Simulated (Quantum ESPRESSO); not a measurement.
# The valence band of TiS2 as photoemission sees it, part 20 of 22

Wanted: projected DOS of TiS2, weighted into photoemission and X-ray emission spectra, at several levels of theory.

Quantum ESPRESSO 7.5; DFT, PBE, plane waves, ultrasoft GBRV pseudopotentials, scalar-relativistic (the session's first sound run).

So far. Step 17 (Another Hubbard U: bands): On this path the gap is indirect, 1.37 eV, with the valence top at Γ and the conduction bottom at L. The least direct gap is 1.74 eV. Step 18 (Other settings: self-consistent run: diagonalization = …): Against step 2 (now other solver), the free energy stays within 0.05 meV an atom and the pressure goes from 0.416 GPa to 0.385 GPa. The two runs end at the same energy.

The database entry behind the starting cell is an old determination (1949), so it need not match the best structure at ambient conditions.

### 21. Other settings: self-consistent run

This step: DFT, PBE, plane waves, ultrasoft GBRV pseudopotentials, scalar-relativistic; changed: smearing = "mp", degauss = 0.01029, mixing_beta = 0.1, mixing_mode = "plain" (Quantum ESPRESSO 7.5).

Some settings are changed to see whether the read-outs move.

The input, scf.in:

```
&control
  calculation = 'scf'
  prefix = 'pes'
  outdir = './tmp'
  pseudo_dir = './pp'
  tprnfor = .true.
  tstress = .true.
/
&system
  ibrav = 0
  nat = 3
  ntyp = 2
  ecutwfc = 40.0
  ecutrho = 200.0
  occupations = 'smearing'
  nbnd = 22
  smearing = 'mp'
  degauss = 0.01029
/
&electrons
  conv_thr = 1.8e-08
  mixing_beta = 0.1
  electron_maxstep = 120
  mixing_mode = 'plain'
  mixing_ndim = 4
/
ATOMIC_SPECIES
Ti 47.8670 ti_pbe_v1.4.uspp.F.UPF
S 32.0600 s_pbe_v1.4.uspp.F.UPF
CELL_PARAMETERS angstrom
 3.412000000 0.000000000 0.000000000
 -1.706000000 2.954878678 0.000000000
 0.000000000 0.000000000 5.695000000
ATOMIC_POSITIONS crystal
Ti 0.000000000 0.000000000 0.000000000
S 0.666666667 0.333333333 0.750000000
S 0.333333333 0.666666667 0.250000000
K_POINTS automatic
12 12 6 0 0 0
```

Launch:

```console
$ OMP_NUM_THREADS=1 mpirun -n 4 pw.x -nk 4 -in scf.in > scf.out
```

What it wrote:

```text
[banner, memory and clock lines left out]
Program PWSCF v.7.5 starts

          URL

     Message from routine setup:
     using ibrav=0 with symmetry is DISCOURAGED, use correct ibrav instead

     G-vector sticks info

     bravais-lattice index     =            0
     lattice parameter (alat)  =       6.4477  a.u.
     unit-cell volume          =     387.4708 (a.u.)^3
     number of atoms/cell      =            3
     number of atomic types    =            2
     number of electrons       =        24.00
     number of Kohn-Sham states=           22
     kinetic-energy cutoff     =      40.0000  Ry
     charge density cutoff     =     200.0000  Ry
     scf convergence threshold =      1.8E-08
     mixing beta               =       0.1000
     number of iterations used =            4  plain     mixing
     Exchange-correlation=  SLA  PW   PBX  PBC
                           (   1   4   3   4   0   0   0)

     celldm(1)=   6.447746  celldm(2)=   0.000000  celldm(3)=   0.000000
     celldm(4)=   0.000000  celldm(5)=   0.000000  celldm(6)=   0.000000

     crystal axes: (cart. coord. in units of alat)
               a(1) = (   1.000000   0.000000   0.000000 )
               a(2) = (  -0.500000   0.866025   0.000000 )
               a(3) = (   0.000000   0.000000   1.669109 )

     reciprocal axes: (cart. coord. in units 2 pi/alat)
               b(1) = (  1.000000  0.577350 -0.000000 )
               b(2) = (  0.000000  1.154701  0.000000 )
               b(3) = (  0.000000 -0.000000  0.599122 )

     PseudoPot. # 1 for Ti read from file:
     ./pp/ti_pbe_v1.4.uspp.F.UPF
     Pseudo is Ultrasoft + core correction, Zval = 12.0
     Generated by new atomic code, or converted to UPF format
     Using radial grid of  851 points,  6 beta functions with:
                l(1) =   0
                l(2) =   0
                l(3) =   1
                l(4) =   1
                l(5) =   2
                l(6) =   2
     Q(r) pseudized with  6 coefficients,  rinner =    1.000   1.000   1.000
                                                       1.000   1.000

     PseudoPot. # 2 for S  read from file:
     ./pp/s_pbe_v1.4.uspp.F.UPF
     Pseudo is Ultrasoft + core correction, Zval =  6.0
     Generated by new atomic code, or converted to UPF format
     Using radial grid of  907 points,  6 beta functions with:
                l(1) =   0
                l(2) =   0
                l(3) =   1
                l(4) =   1
                l(5) =   2
                l(6) =   2
     Q(r) pseudized with  8 coefficients,  rinner =    1.300   1.300   1.300
                                                       1.300   1.300

     atomic species   valence    mass     pseudopotential
     Ti               12.00    47.86700     Ti( 1.00)
     S                 6.00    32.06000     S ( 1.00)

     12 Sym. Ops., with inversion, found

   Cartesian axes

     site n.     atom                  positions (alat units)
         1        Ti     tau(   1) = (   0.0000000   0.0000000   0.0000000  )
         2        S      tau(   2) = (   0.5000000   0.2886751   1.2518318  )
         3        S      tau(   3) = (  -0.0000000   0.5773503   0.4172773  )

     number of k points=   100  Methfessel-Paxton smearing, width (Ry)=  0.0103

     Number of k-points >= 100: set verbosity='high' to print them.

     Dense  grid:    18571 G-vectors     FFT dimensions: (  30,  30,  50)

     Smooth grid:    13225 G-vectors     FFT dimensions: (  25,  25,  45)

     Check: negative core charge=   -0.000003

     Initial potential from superposition of free atoms

     starting charge      22.9999, renormalised to      24.0000

     negative rho (up, down):  1.953E-03 0.000E+00
     Starting wfcs are   18 randomized atomic wfcs +    4 random wfcs

     per-process dynamical memory:    34.2 Mb

     Self-consistent Calculation

     iteration #  1     ecut=    40.00 Ry     beta= 0.10
     Davidson diagonalization with overlap
     ethr =  1.00E-02,  avg # of iterations =  5.2

     Threshold (ethr) on eigenvalues was too large:
     Diagonalizing with lowered threshold

     Davidson diagonalization with overlap
     ethr =  8.39E-04,  avg # of iterations =  1.6

     negative rho (up, down):  1.942E-03 0.000E+00

     total energy              =    -167.76990631 Ry
     estimated scf accuracy    <       0.21996184 Ry

     iteration #  2     ecut=    40.00 Ry     beta= 0.10
     Davidson diagonalization with overlap
     ethr =  9.17E-04,  avg # of iterations =  1.3

     negative rho (up, down):  1.880E-03 0.000E+00

     total energy              =    -167.70026634 Ry
     estimated scf accuracy    <       0.13571720 Ry

     iteration #  3     ecut=    40.00 Ry     beta= 0.10
     Davidson diagonalization with overlap
     ethr =  5.65E-04,  avg # of iterations =  2.3

     negative rho (up, down):  1.862E-03 0.000E+00

     total energy              =    -167.73146110 Ry
     estimated scf accuracy    <       0.00751202 Ry

     iteration #  4     ecut=    40.00 Ry     beta= 0.10
     Davidson diagonalization with overlap
     ethr =  3.13E-05,  avg # of iterations =  5.5

     negative rho (up, down):  1.661E-03 0.000E+00

     total energy              =    -167.73105966 Ry
     estimated scf accuracy    <       0.00533595 Ry

     iteration #  5     ecut=    40.00 Ry     beta= 0.10
     Davidson diagonalization with overlap
     ethr =  2.22E-05,  avg # of iterations =  2.0

     negative rho (up, down):  1.673E-03 0.000E+00

     total energy              =    -167.73114809 Ry
     estimated scf accuracy    <       0.00432236 Ry

     iteration #  6     ecut=    40.00 Ry     beta= 0.10
     Davidson diagonalization with overlap
     ethr =  1.80E-05,  avg # of iterations =  1.2

     negative rho (up, down):  1.669E-03 0.000E+00

     total energy              =    -167.73144427 Ry
     estimated scf accuracy    <       0.00052200 Ry

     iteration #  7     ecut=    40.00 Ry     beta= 0.10
     Davidson diagonalization with overlap
     ethr =  2.18E-06,  avg # of iterations =  3.4

     negative rho (up, down):  1.645E-03 0.000E+00

     total energy              =    -167.73161764 Ry
     estimated scf accuracy    <       0.00014955 Ry

     iteration #  8     ecut=    40.00 Ry     beta= 0.10
     Davidson diagonalization with overlap
     ethr =  6.23E-07,  avg # of iterations =  2.2

     negative rho (up, down):  1.631E-03 0.000E+00

     total energy              =    -167.73146365 Ry
     estimated scf accuracy    <       0.00038742 Ry

     iteration #  9     ecut=    40.00 Ry     beta= 0.10
     Davidson diagonalization with overlap
     ethr =  6.23E-07,  avg # of iterations =  2.0

     negative rho (up, down):  1.631E-03 0.000E+00

     total energy              =    -167.73155839 Ry
     estimated scf accuracy    <       0.00000877 Ry

     iteration # 10     ecut=    40.00 Ry     beta= 0.10
     Davidson diagonalization with overlap
     ethr =  3.65E-08,  avg # of iterations =  2.0

     negative rho (up, down):  1.632E-03 0.000E+00

     total energy              =    -167.73156095 Ry
     estimated scf accuracy    <       0.00000161 Ry

     iteration # 11     ecut=    40.00 Ry     beta= 0.10
     Davidson diagonalization with overlap
     ethr =  6.70E-09,  avg # of iterations =  1.0

     negative rho (up, down):  1.632E-03 0.000E+00

     total energy              =    -167.73156130 Ry
     estimated scf accuracy    <       0.00000107 Ry

     iteration # 12     ecut=    40.00 Ry     beta= 0.10
     Davidson diagonalization with overlap
     ethr =  4.45E-09,  avg # of iterations =  1.7

     negative rho (up, down):  1.630E-03 0.000E+00

     total energy              =    -167.73156189 Ry
     estimated scf accuracy    <       0.00000056 Ry

     iteration # 13     ecut=    40.00 Ry     beta= 0.10
     Davidson diagonalization with overlap
     ethr =  2.33E-09,  avg # of iterations =  2.0

     negative rho (up, down):  1.630E-03 0.000E+00

     total energy              =    -167.73156224 Ry
     estimated scf accuracy    <       0.00000007 Ry

     iteration # 14     ecut=    40.00 Ry     beta= 0.10
     Davidson diagonalization with overlap
     ethr =  2.94E-10,  avg # of iterations =  2.0

     negative rho (up, down):  1.631E-03 0.000E+00

     End of self-consistent calculation

     Number of k-points >= 100: set verbosity='high' to print the bands.

     the Fermi energy is     7.8188 ev

!    total energy              =    -167.73156345 Ry
     estimated scf accuracy    <          6.0E-09 Ry
     smearing contrib. (-TS)   =       0.00001219 Ry
     internal energy E=F+TS    =    -167.73157564 Ry

     The total energy is F=E-TS. E is the sum of the following terms:
     one-electron contribution =     -77.53112107 Ry
     hartree contribution      =      46.80344675 Ry
     xc contribution           =     -34.90682665 Ry
     ewald contribution        =    -102.09707467 Ry

     convergence has been achieved in  14 iterations

     negative rho (up, down):  1.631E-03 0.000E+00

     Forces acting on atoms (cartesian axes, Ry/au):

     atom    1 type  1   force =     0.00000000    0.00000000    0.00000000
     atom    2 type  2   force =     0.00000000    0.00000000    0.00560766
     atom    3 type  2   force =     0.00000000    0.00000000   -0.00560766

     Total force =     0.007930     Total SCF correction =     0.000016

     Computing stress (Cartesian axis) and pressure

     negative rho (up, down):  1.631E-03 0.000E+00
          total   stress  (Ry/bohr**3)                   (kbar)     P=        3.86
   0.00000468   0.00000000   0.00000000            0.69        0.00        0.00
   0.00000000   0.00000468   0.00000000            0.00        0.69        0.00
   0.00000000   0.00000000   0.00006936            0.00        0.00       10.20

     XML data file, charge density, pseudopotentials, collected wavefunctions

                                        0.00s GPU  (    1321 calls)
```

Wall time 14 s (4 MPI ranks of Intel Xeon Platinum 8488C (Sapphire Rapids), shared host); 55 s of CPU time.

Numbers from this step:

| Quantity | Value |
| --- | --- |
| free energy | -2282.1042 eV |
| Fermi energy | 7.819 eV |
| pressure | 0.386 GPa |

Against step 2, the free energy moves by +0.1 meV an atom and the pressure goes from 0.416 GPa to 0.386 GPa.

(Continued in part 21 of 22.)

[Logs are printed without paths, hosts, clocks, repeated set-up lines and the standing remarks that a program may print on its own settings, such as how far it seeks lower states.]

[Hosts, paths, dates, database ids (printed as entryN), source tags and the programs' standing remarks are cut or masked in the printed files.]

[Maps of the electrostatic potential energy from the unnamed code leave out the sawtooth potential of an applied field or a dipole correction, so their vacuum need not be flat; work functions include it.]

[Peak lists hold at most the 14 tallest peaks of each spectrum; further lines can be left out.]
